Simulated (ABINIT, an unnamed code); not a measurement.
# AlAs: heat capacity C_V against temperature, fitted and tested on a withheld row

System: AlAs, 1 Al and 1 As in the cell, space group F-43m. Cell as run: a = 4.012, b = 4.012, c = 4.012 Å, angles 60.0, 60.0, 60.0°, 2 atoms.

Method: DFT PBEsol, scalar-relativistic, plane waves, PseudoDojo norm-conserving pseudopotentials (ABINIT 10.8.3). Settings shared by all rows: cutoff 38 Ha, 8×8×8 k-mesh, nonlocal form spherical harmonics, fixed occupations, 2×2×2 q-mesh, DOS mesh 14×14×14. The base run prints -0.82 GPa, mostly the error of a finite basis; the relaxation, with a smoothed cutoff, had brought the cell to rest. These are harmonic frequencies at zero temperature: anharmonic shifts and linewidths and thermal expansion are left out. The unnamed code's log warns that force constants on this k mesh are to be taken as unconverged, an error that the frequencies of both programs share. The cutoff lies under the value recommended for these files.

Harmonic thermodynamic functions per atom, summed over the density of states scaled to three modes an atom; melting is ignored.

Computed values, one withheld:

```
temperature (K)  heat capacity C_V (J/mol-atom/K)
              0                              0.00
             50                              5.77
            100                             11.79
            200                             19.19
            300                             22.00
            400                                 ?
            500                             23.80
            600                             24.14
            700                             24.35
            800                             24.48
            900                             24.58
           1000                             24.65
```

What heat capacity C_V should the row at temperature = 400 K hold? Fit a suitable law to the other rows.

**Law.** At high temperature the harmonic heat capacity approaches 3R as C_V = 3R (1 − Θ²/20T² + b/T⁴), a parabola in 1/T², with Θ the second-moment Debye temperature. Only rows above 0.85 × 3R are used. In symbols, C_V = c0 + c1 w + c2 w², w = 10⁴/T², with heat capacity C_V in J/mol-atom/K.

**Fit.** Least squares on 7 rows gives c0 = 24.9421, c1 = -29.71 and c2 = 29.0806.

```
temperature (K)         w  computed     fit  computed − fit
            300   0.11111     22.00  22.000           0.000
            500      0.04     23.80  23.800           0.000
            600  0.027778     24.14  24.139           0.001
            700  0.020408     24.35  24.348           0.002
            800  0.015625     24.48  24.485          -0.005
            900  0.012346     24.58  24.580           0.000
           1000      0.01     24.65  24.648           0.002
```

The intercept, 24.94, stands against 3R = 24.94 J/(mol K). From the linear term, Θ = √(−20 × 10⁴ c1 / c0) = 488 K.

**Prediction.** At temperature = 400 K, w = 0.0625, so the law predicts 23.199 J/mol-atom/K. The computed value is 23.20 J/mol-atom/K, within one unit of its last digit of the prediction. The row lies between fitted rows, so this is an interpolation. The miss is of the size of the rounding of the printed values.

Wall times in the study that this comes from, which may hold more runs than are used here (ABINIT, PBEsol, AlAs, 2 atoms, k-mesh 8×8×8, cutoff 38 Ha), on shared hosts:

| run | q-mesh | hardware | wall time |
| --- | --- | --- | --- |
| single point | – | 8 MPI ranks of Arm Neoverse V2 | 10 s |
| phonons by linear response | 2×2×2 | 8 MPI ranks of Arm Neoverse V2 | 8.2 min |
| phonon density of states | 2×2×2 | 1 thread of Arm Neoverse V2 | 2 s |

Each time is that of one step. Some steps read the files of earlier runs, which need not all be listed here.

[Host names and launcher messages were left out of these logs when they were recorded.]

[Logs are printed without paths, hosts, clocks, repeated set-up lines and the standing remarks that a program may print on its own settings, such as how far it seeks lower states.]

[Hosts, paths, dates, database ids (printed as entryN), source tags and the programs' standing remarks are cut or masked in the printed files.]
